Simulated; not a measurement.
# AlPt with Au on a Pt site: unfolded bands, part 2 of 3

Aim: the bands of AlPt with Au on a Pt site unfolded onto the small cell's zone, to see what the defect does to them. Spin–orbit coupling is left out of the bands throughout.

DFT, LDA, plane-wave PAW, default files, scalar-relativistic.

So far. Step 2 (The host crystal): At this lattice the functional leaves a pressure of -9.8 GPa, which narrows the bands against the functional's own equilibrium. At the Fermi level the DOS is 0.69 states/eV a cell, and on the broadened curves Pt 5d holds 42 % of the total there.

## (4) Unfolding onto the small cell

The supercell folds the bands of 8 small cells together. Projecting each state on the small cell's wave vectors undoes that and gives the initial-state part of what angle-resolved photoemission maps, without matrix elements.

input.yaml

```yaml
crystal:
  lattice:
    - [6.183092, 0.0, 0.0]
    - [0.0, 6.183092, 0.0]
    - [0.0, 0.0, 6.183092]
  atoms:
    - { symbol: Pt, position: [0.25, 0.25, 0.25] }
    - { symbol: Pt, position: [0.25, 0.25, 0.75] }
    - { symbol: Pt, position: [0.25, 0.75, 0.25] }
    - { symbol: Pt, position: [0.25, 0.75, 0.75] }
    - { symbol: Au, position: [0.75, 0.25, 0.25] }
    - { symbol: Pt, position: [0.75, 0.25, 0.75] }
    - { symbol: Pt, position: [0.75, 0.75, 0.25] }
    - { symbol: Pt, position: [0.75, 0.75, 0.75] }
    - { symbol: Al, position: [0.0036793473, -0.0036793473, -0.0036793473] }
    - { symbol: Al, position: [0.0036793473, -0.0036793473, 0.5036793473] }
    - { symbol: Al, position: [0.0036793473, 0.5036793473, -0.0036793473] }
    - { symbol: Al, position: [0.0036793473, 0.5036793473, 0.5036793473] }
    - { symbol: Al, position: [0.4963206527, -0.0036793473, -0.0036793473] }
    - { symbol: Al, position: [0.4963206527, -0.0036793473, 0.5036793473] }
    - { symbol: Al, position: [0.4963206527, 0.5036793473, -0.0036793473] }
    - { symbol: Al, position: [0.4963206527, 0.5036793473, 0.5036793473] }
kpoints:
  mp_grid: { grid: [6, 6, 6] }
scf:
  occupations: { method: fermi_dirac, width: 0.05 }
  n_extra_bands: 18
hamiltonian:
  xc: lda
  pseudopotentials: { kind: paw }
output:
  forces: true
  stress: true
  dos:
    projected: true
    de: 0.05
    e_range: [-30, 12]
    method: { smearing: { sigma: 0.1, scheme: gaussian } }
  eigenstates:
    kpoints:
      - [0.0, 0.0, 0.0]
      - [0.0, 0.16666667, 0.0]
      - [0.0, 0.33333333, 0.0]
      - [0.0, 0.5, 0.0]
      - [0.0, -0.33333333, 0.0]
      - [0.0, -0.16666667, 0.0]
      # [... 31 more points ...]
      - [0.0, 0.0, 0.33333333]
      - [0.0, 0.0, 0.16666667]
    e_range: [-9.0, 4.0]
    unfold: { supercell_matrix: [[2, 0, 0], [0, 2, 0], [0, 0, 2]] }
```

On the command line:

```bash
$ dft run input.yaml --threads 4 --pin off --max-ram 12288MiB --backend cpu --events-out ev --progress --plain --runs-dir out
```

Numbers of over 12 decimals in the logs are rounded to 6 here.

What it wrote:

```text
[...]
Crystal: 16 atoms, lattice volume = 236.383 Å³
Basis set: ecut = 420 eV, 4625 PW (Γ)
Bands: 103, of which v1, the nominal top of the filled ones, is band 85 counted from 1 (84 counted from 0)
Symmetry: 48 space group operations
[...]
k-points: 20 of 216
[...]
SCF iter   1: F=—  HF=-102696.714217 eV  |F-HF|=—  |Δ(HF+E_count)|=         —  Δρ=4.54e-3  dr2=3.83e-2  ethr=1.77e-3  ⟨swp⟩=5.5  Hψ=7592  notcnv=0  defer=58
[...]
SCF iter   8: F=-102696.708869 eV  HF=-102696.708869 eV  |F-HF|=4.42e-9  |Δ(HF+E_count)|=   2.44e-8  Δρ=1.99e-6  dr2=7.99e-9  ethr=5.92e-11  ⟨swp⟩=11.2  Hψ=8678  notcnv=0
SCF 1 converged in 8 iterations: F = -102696.708869 eV  dr2 = 7.99e-9
[...]
NSCF: frozen V_eff on 39 k-points
SCF converged after 8 iterations
Free energy (F): -102696.708869 eV
[...]
Internal energy: -102696.670045 eV  (E = F + TS)
E sigma→0 (E₀):  -102696.689457 eV
Entropy (-TS):   -0.038824 eV (-2.427 meV/atom)
Fermi energy:    16.767506 eV
[...]
--- Forces (eV/Å), atoms counted from 1 ---
  atom   1  Pt    -0.00000000    -0.00000000     0.00000000
  atom   2  Pt    -0.00000000     0.00000000    -0.00000000
  atom   3  Pt     0.00000000    -0.00000000    -0.00000000
  atom   4  Pt     0.00000000     0.00000000    -0.00000000
  atom   5  Au    -0.00000000     0.00000000     0.00000000
  atom   6  Pt    -0.00000000    -0.00000000    -0.00000000
  atom   7  Pt    -0.00000000    -0.00000000    -0.00000000
  atom   8  Pt     0.00000000     0.00000000    -0.00000000
  atom   9  Al    -0.03557688     0.03557688     0.03557688
  atom  10  Al    -0.03557688     0.03557688    -0.03557688
  atom  11  Al    -0.03557688    -0.03557688     0.03557688
  atom  12  Al    -0.03557688    -0.03557688    -0.03557688
  atom  13  Al     0.03557688     0.03557688     0.03557688
  atom  14  Al     0.03557688     0.03557688    -0.03557688
  atom  15  Al     0.03557688    -0.03557688     0.03557688
  atom  16  Al     0.03557688    -0.03557688    -0.03557688
  max |Σ_I F_I| component: 6.94e-18 eV/Å
--- Stress (GPa, compression-positive) ---
       -7.344586      -0.000000       0.000000
       -0.000000      -7.344586       0.000000
        0.000000       0.000000      -7.344586
  P = ⅓ Tr σ = -7.3446 GPa (-73.446 kbar)
--- Band table (eV; the first three rows and the last of 20) ---
  k-point 0: bands = [... 81 lower, 15.3017, 15.6448, 15.6448, 15.6996, 17.1417, 17.3105, 17.4829, 17.4829, ... 14 higher]
  k-point 1: bands = [... 81 lower, 15.4505, 15.6461, 15.6585, 15.7305, 17.3564, 17.4260, 17.7864, 17.9334, ... 14 higher]
  k-point 2: bands = [... 81 lower, 15.5599, 15.6880, 15.7005, 16.0347, 17.1549, 17.1549, 17.4793, 17.8121, ... 14 higher]
  k-point 19: bands = [... 81 lower, 19.0432, 19.0432, 19.1694, 19.1694, 19.3438, 19.3790, 19.3790, 19.3790, ... 14 higher]
```

Elapsed: 15 s, on 4 threads of AMD EPYC 9R14 (Zen 4), shared host; peak memory 1.3 GiB.

Numbers from this step:

```yaml
pressure: -7.345 GPa
share_of_occupied_states_in_no_projected_shell: 0.0108 of the occupied states in the window
dos_at_the_fermi_level: 4.675 states/eV/cell
```

A(k,E), total over k along the path and E. Zero: Fermi level.

Values in eV⁻¹, 12 rows by 16 columns, each cell a mean:
```
0.25 0.08 0.03 0.20 0.68 0.66 0.13 0.05 0.09 0.40 1.32 0.50 0.03 0.80 1.70 0.47
0.05 0.33 0.05 0.09 0.35 0.41 0.05 0.04 0.05 0.10 1.22 0.61 0.06 0.46 1.17 0.62
0.05 0.45 0.32 0.27 0.27 0.30 0.05 0.05 0.04 0.10 0.29 0.95 0.41 0.32 0.82 0.20
0.11 0.31 0.67 0.71 0.67 0.13 0.09 0.10 0.05 0.33 1.02 0.61 0.68 0.89 0.88 1.14
0.74 0.59 0.60 0.30 0.43 0.16 0.48 0.64 0.12 0.63 0.97 0.75 0.48 0.70 0.61 1.07
2.00 1.03 0.75 1.21 1.64 1.03 1.96 2.09 0.84 1.32 0.17 0.79 1.03 0.44 0.42 1.03
0.34 1.24 1.35 1.99 2.03 1.99 0.64 0.35 1.97 0.88 0.09 0.60 1.14 0.77 0.42 1.03
0.46 0.82 1.23 0.86 0.54 1.00 0.61 0.47 1.35 0.55 0.22 0.32 1.15 0.79 0.35 1.09
1.25 1.19 0.53 0.40 0.71 0.76 1.24 1.24 0.94 0.96 0.29 0.83 0.65 0.43 0.81 0.95
0.58 0.56 0.48 0.60 0.48 0.55 0.48 0.58 0.28 1.07 2.29 1.55 0.65 1.27 1.49 0.31
0.09 0.12 0.97 1.14 0.60 0.19 0.08 0.08 0.07 0.67 0.46 0.67 1.26 0.70 0.70 0.68
0.04 0.10 0.74 0.30 0.47 0.40 0.03 0.04 0.21 0.24 0.09 0.09 0.29 0.54 0.10 0.37
```
Columns: k along the path (Å⁻¹) from 0 to 7.68 (not evenly spaced); rows upwards: E (eV) from -8.7 to 1.54.

Peaks of A(k,E) at the labelled points: for each region the eleven nearest the zero at most, each over 6 % of that point's highest, less those above the energy where the solved bands run out; weight and spread sum the levels within three half widths or 0.3 eV, so near peaks share levels. Peaks of the spectral function:

```csv
point,weight on,E (eV),A (1/eV),weight near the peak,rms spread of levels (eV)
Γ,total,-6.3,1.483,0.848,0.063
Γ,total,-5.62,1.806,1.145,0.095
Γ,total,-2.9,3.911,2.801,0.108
X,total,-8.3,1.498,1.005,0.08
X,total,-7.16,1.69,1.029,0.073
X,total,-6.32,0.372,0.137,0.182
X,total,-5,1.744,1.481,0.178
X,total,-4.12,2.147,1.377,0.082
X,total,-2.64,1.516,1.113,0.173
X,total,-1.1,1.402,0.88,0.062
M,total,-7.88,1.598,0.984,0.02
M,total,-6.3,0.626,0.636,0.316
M,total,-5.68,1.172,0.729,0.102
M,total,-4.96,0.744,0.366,0.145
M,total,-3.76,2.366,3.604,0.334
M,total,-3.24,3.2,3.029,0.263
M,total,-2.24,0.812,0.349,0.03
M,total,-1.48,1.112,0.65,0.08
M,total,0.68,1.418,0.994,0.082
R,total,-6.74,4.491,2.834,0.038
R,total,-4.96,0.346,0.174,0.068
R,total,-2.22,1.052,0.556,0.017
R,total,-1.48,1.959,1.409,0.153
R,total,0.38,1.746,1.002,0.028
```

The DOS has structure finer than the step of the table below, so its rows give means over 0.5 eV, whole bins alone (the curve runs from -13.4 to 2.48 eV). Peaks (eV: height): total -6.12: 18.6, -5.03: 19.2, -3.33: 27.5, -1.02: 11.3; Pt 5d -7.72: 4.00, -5.22: 14.2, -3.33: 22.7, -1.02: 7.68; Al 3p -6.12: 3.24, -4.22: 2.75, -3.73: 2.78, -3.33: 3.06; Au 5d -7.62: 1.77, -6.12: 7.49, -5.03: 3.28; Al 3s -7.83: 2.84, -7.33: 2.60, 1.48: 2.11, 2.27: 3.46.

* holds the states left over by the projection beside any projected weight of its own, shared among the starred shells. DOS against E, zero at the Fermi level; means over each step; 7 of 9 lines; values in states/eV/cell:

| E (eV) | total | Pt 5d | Al 3p | Au 5d | Al 3s | Pt 6s | Pt 6p* |
| --- | --- | --- | --- | --- | --- | --- | --- |
| -12.5 | 0 | 0 | 0 | 0 | 0 | 0 | 0 |
| -12.0 | 0.0104 | 0 | 1.8e-4 | 0 | 0.00400 | 0.00545 | 8.7e-6 |
| -11.5 | 0.509 | 3.4e-4 | 0.0436 | 5.0e-5 | 0.185 | 0.243 | 9.3e-4 |
| -11.0 | 1.09 | 0.00355 | 0.200 | 6.4e-4 | 0.367 | 0.449 | 0.00413 |
| -10.5 | 1.64 | 0.0159 | 0.435 | 0.00321 | 0.515 | 0.570 | 0.01000 |
| -10.0 | 1.80 | 0.0390 | 0.578 | 0.00862 | 0.535 | 0.532 | 0.0153 |
| -9.5 | 2.72 | 0.110 | 0.966 | 0.0245 | 0.780 | 0.681 | 0.0280 |
| -9.0 | 2.86 | 0.219 | 1.07 | 0.0504 | 0.772 | 0.609 | 0.0328 |
| -8.5 | 3.74 | 0.442 | 1.38 | 0.126 | 0.968 | 0.675 | 0.0439 |
| -8.0 | 6.96 | 1.92 | 1.73 | 0.710 | 1.78 | 0.650 | 0.0669 |
| -7.5 | 9.01 | 3.30 | 1.54 | 1.36 | 2.40 | 0.272 | 0.0736 |
| -7.0 | 4.93 | 1.85 | 1.07 | 0.744 | 0.951 | 0.246 | 0.0385 |
| -6.5 | 12.9 | 4.30 | 2.49 | 4.06 | 1.07 | 0.776 | 0.0869 |
| -6.0 | 15.8 | 6.71 | 2.88 | 4.63 | 0.649 | 0.635 | 0.111 |
| -5.5 | 15.3 | 10.9 | 2.21 | 1.23 | 0.443 | 0.352 | 0.119 |
| -5.0 | 16.8 | 12.1 | 1.96 | 2.22 | 0.221 | 0.197 | 0.127 |
| -4.5 | 16.4 | 12.4 | 2.21 | 1.25 | 0.159 | 0.209 | 0.156 |
| -4.0 | 24.4 | 20.0 | 2.36 | 0.927 | 0.224 | 0.530 | 0.223 |
| -3.5 | 25.2 | 21.1 | 2.55 | 0.493 | 0.215 | 0.421 | 0.302 |
| -3.0 | 17.0 | 14.3 | 1.58 | 0.329 | 0.139 | 0.263 | 0.255 |
| -2.5 | 6.78 | 4.68 | 1.32 | 0.290 | 0.113 | 0.140 | 0.187 |
| -2.0 | 3.06 | 1.70 | 0.778 | 0.171 | 0.0790 | 0.156 | 0.137 |
| -1.5 | 3.73 | 2.09 | 0.876 | 0.215 | 0.0617 | 0.233 | 0.135 |
| -1.0 | 8.91 | 5.65 | 1.91 | 0.179 | 0.302 | 0.604 | 0.168 |
| -0.5 | 6.49 | 3.08 | 1.96 | 0.112 | 0.555 | 0.453 | 0.235 |
| 0.0 | 4.86 | 1.72 | 1.92 | 0.0819 | 0.529 | 0.250 | 0.289 |
| 0.5 | 4.05 | 1.07 | 1.51 | 0.0606 | 0.767 | 0.273 | 0.276 |
| 1.0 | 4.61 | 0.914 | 1.57 | 0.0523 | 0.722 | 0.700 | 0.462 |
| 1.5 | 5.41 | 0.831 | 1.25 | 0.0600 | 1.49 | 1.10 | 0.442 |
| 2.0 | 6.40 | 0.861 | 1.36 | 0.0658 | 2.06 | 1.23 | 0.543 |

Sums over each group's atoms; a table of it gives point samples, which can step over narrow peaks. DOS of the group against E, zero at the Fermi level; 7 of 10 lines; values in states/eV:

| E (eV) | Pt1: Pt 5d | Pt2: Pt 5d | Al9: Al 3p | Au5: Au 5d | Pt4: Pt 5d | Al9: Al 3s | Pt1: Pt 6s |
| --- | --- | --- | --- | --- | --- | --- | --- |
| -13 | 0 | 0 | 0 | 0 | 0 | 0 | 0 |
| -12 | 0 | 0 | 0 | 0 | 0 | 1.5e-4 | 8.3e-5 |
| -11 | 0.00172 | 0.00191 | 0.254 | 7.6e-4 | 6.1e-4 | 0.465 | 0.234 |
| -10 | 0.0160 | 0.0171 | 0.610 | 0.00800 | 0.00633 | 0.564 | 0.239 |
| -9 | 0.0797 | 0.0833 | 0.915 | 0.0440 | 0.0239 | 0.662 | 0.209 |
| -8 | 0.630 | 0.610 | 1.60 | 0.509 | 0.238 | 1.51 | 0.305 |
| -7 | 0.521 | 0.685 | 0.804 | 0.436 | 0.256 | 0.497 | 0.0708 |
| -6 | 2.31 | 2.31 | 2.74 | 4.40 | 1.23 | 0.547 | 0.207 |
| -5 | 4.57 | 6.76 | 2.05 | 2.81 | 1.38 | 0.240 | 0.0642 |
| -4 | 10.1 | 7.34 | 2.20 | 0.860 | 2.88 | 0.233 | 0.284 |
| -3 | 6.08 | 6.27 | 1.53 | 0.314 | 1.30 | 0.149 | 0.0969 |
| -2 | 0.606 | 0.453 | 0.695 | 0.0973 | 0.172 | 0.0857 | 0.0766 |
| -1 | 2.61 | 2.99 | 1.98 | 0.207 | 0.939 | 0.320 | 0.277 |
| 0 | 0.736 | 0.697 | 2.00 | 0.0918 | 0.224 | 0.512 | 0.0879 |
| 1 | 0.374 | 0.369 | 1.54 | 0.0514 | 0.110 | 0.804 | 0.219 |
| 2 | 0.373 | 0.376 | 1.17 | 0.0607 | 0.0961 | 1.70 | 0.558 |

This run's widths, added to any smearing of the DOS itself: Gaussian 0.1 eV, Lorentzian 0.1 eV plus 0.08 an eV of depth. Intensity against binding energy, zero at the Fermi level; values in % of the maximum within 13 eV:

```
binding energy (eV)  21.2 eV  40.8 eV  250 eV  1486.7 eV  5950 eV
                 -1     1.16     1.18    1.52       1.19     1.20
                  0     6.80     6.88    13.7       7.02     7.07
                  1     31.9     32.0    42.0       32.4     32.8
                  2     16.1     16.3    20.7       16.4     16.6
                  3     73.4     73.3    73.5       73.3     73.3
                  4     95.4     96.0    96.7       96.1     96.2
                  5     66.9     69.2    72.9       69.2     69.4
                  6     49.4     53.9    67.4       54.5     55.2
                  7     21.9     23.9    42.2       24.7     25.0
                  8     14.0     15.0    38.3       16.1     16.4
                  9     4.37     4.63    20.3       5.44     5.89
                 10     2.04     2.14    13.1       2.79     3.23
                 11     1.13     1.19    7.62       1.64     1.98
                 12        -    0.727    2.86      0.878    0.988
                 13        -    0.512    1.37      0.565    0.602
```

Maxima picked by a test of local sharpness, so broad peaks and shoulders can be missing; peaks within 0.45 eV of a curve's cut are left out. Valence peaks, by row:

```csv
photon energy (eV),binding energy (eV),height (% of the maximum within 13 eV),main shell,its share (%)
21.2,5,67.02,Pt 5d,87.19
21.2,3.45,100,Pt 5d,96.92
21.2,1,32.43,Pt 5d,95.7
40.8,5,69.29,Pt 5d,83.52
40.8,3.45,100,Pt 5d,95.99
40.8,1,32.5,Pt 5d,94.56
250,7.55,46.06,Al 3s,42.28
250,5.05,73.17,Pt 5d,66.37
250,3.45,100,Pt 5d,80.55
250,0.85,44.16,Pt 5d,55.41
1487,5,69.36,Pt 5d,83.2
1487,3.45,100,Pt 5d,95.73
1487,1,32.88,Pt 5d,93.2
5950,5,69.55,Pt 5d,82.6
5950,3.45,100,Pt 5d,95.29
5950,1,33.31,Pt 5d,91.59
```

[end of part 2 of 3]

[Logs are printed without paths, hosts, clocks, repeated set-up lines and the standing remarks that a program may print on its own settings, such as how far it seeks lower states.]

[Hosts, paths, dates, database ids (printed as entryN), source tags and the programs' standing remarks are cut or masked in the printed files.]

[Maps of the electrostatic potential energy from the program leave out the sawtooth potential of an applied field or a dipole correction, so their vacuum need not be flat; work functions include it.]
